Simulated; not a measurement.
## HoCuSi: spectral function in the small cell's zone

The structure is hexagonal, space group P6_3/mmc (No. 194). The conventional cell has a = 4.137 Å, b = 4.137 Å, c = 7.355 Å, α = 90.00°, β = 90.00°, γ = 120.00°. Nearest to Ho lie 6 Cu at 3.01 Å and 6 Si at 3.01 Å. Nearest to Cu lie 3 Si at 2.39 Å and 6 Ho at 3.01 Å. Si has 3 Cu at 2.39 Å and 6 Ho at 3.01 Å nearest. Farther neighbours are not listed.

```
Ho Cu Si
1.0
     4.13700    0.00000    0.00000
    -2.06850    3.58275    0.00000
     0.00000    0.00000    7.35500
Ho Cu Si
2 2 2
Direct
  0.00000 0.00000 0.50000
  0.00000 0.00000 0.00000
  0.66667 0.33333 0.75000
  0.33333 0.66667 0.25000
  0.66667 0.33333 0.25000
  0.33333 0.66667 0.75000
```

```yaml
method: DFT, LDA+U, plane-wave PAW, default files, scalar-relativistic
program: unnamed code
settings_of_one_run: cutoff 420 eV, 12×12×6 k-mesh, Fermi-Dirac occupations, smearing width 0.05 eV, collinear spin, photon energies (21.2, 40.8, 1486.7, 8047.8, 9251.7) eV, gaussian fwhm 0.3 eV, lorentzian fwhm at zero 0.1 eV, lorentzian slope 0.03 eV per eV, sample temperature 300 K, light unpolarised, analyser angle 45 deg from the beam (unpolarised) or the polarisation (linear), emission gaussian fwhm 0.5 eV, DOS k mesh 12×12×8, DOS method tetrahedron, spectral half width 0.2 eV, supercell matrix ([1, 0, 0], [0, 1, 0], [0, 0, 2]), primitive lattice ([4.137, 0.0, 0.0], [-2.0685, 3.582747, 0.0], [0.0, 0.0, 3.6775]) Å, paw, starting moments 4 4 0.6 0.6 0 0 μB
cost: 2 runs, 13 min in all on 4 threads of Intel Xeon Platinum 8259CL at 2.50GHz (Skylake/Cascade Lake), shared host (the runs of this entry)
notes: In doubt: a part-filled 4f shell, where there is one, can sit in one of many states, so energies may not be the lowest and differences between runs may mislead; derivatives with an open 4f shell can jump between states, which bears on forces and vibrations. The run is spin-polarised, with a total moment of 8.10 μB a cell (absolute 8.23). The program’s warnings: filled band counts differ across k points, given moment on shells and moment headroom below auto. Band theory can’t give the multiplets or the screened and unscreened peaks that open f shells show in photoemission, so the f part is a rough guide. Spin–orbit coupling is left out, which matters for the heavy atoms here.
least_gap_of_the_main_run_on_its_meshes_and_path: under 0.05 eV or none
weight_of_the_stored_levels_near_the_edges_6_ev_each_way_at_most_held_by_levels_of_under_half_a_state: 8 %, in 2.9 levels a point
strongest_listed_peak_within_13_ev_of_the_zero_at_1486p7_ev: 8.7 eV binding, mostly Ho 4f
strongest_listed_peak_within_13_ev_of_the_zero_at_21p2_ev: 3.4 eV binding, mostly Cu 3d
ho_4f_centre_of_the_filled_part: -7.54 eV (10.0 states an atom)
```

In HoCuSi, 39 % of the unfolded weight of the stored levels near the edges (6 eV each way at most) lies in levels of weight 0.8 or more, which follow one band of the small cell, and 8 % in levels under 0.5 (counting the strongest levels, 40 or so a point); close or degenerate levels can share a band's weight without a visible splitting, and the cell has no clear gap on its mesh. At 21.2 eV the valence spectrum has its highest listed peaks within 10.8 eV at 0.8 eV (Ho 5d) and 3.4 eV (Cu 3d).

[Logs are printed without paths, hosts, clocks, repeated set-up lines and the standing remarks that a program may print on its own settings, such as how far it seeks lower states.]

[Hosts, paths, dates, database ids (printed as entryN), source tags and the programs' standing remarks are cut or masked in the printed files.]

[Maps of the electrostatic potential energy from the program leave out the sawtooth potential of an applied field or a dipole correction, so their vacuum need not be flat; work functions include it.]
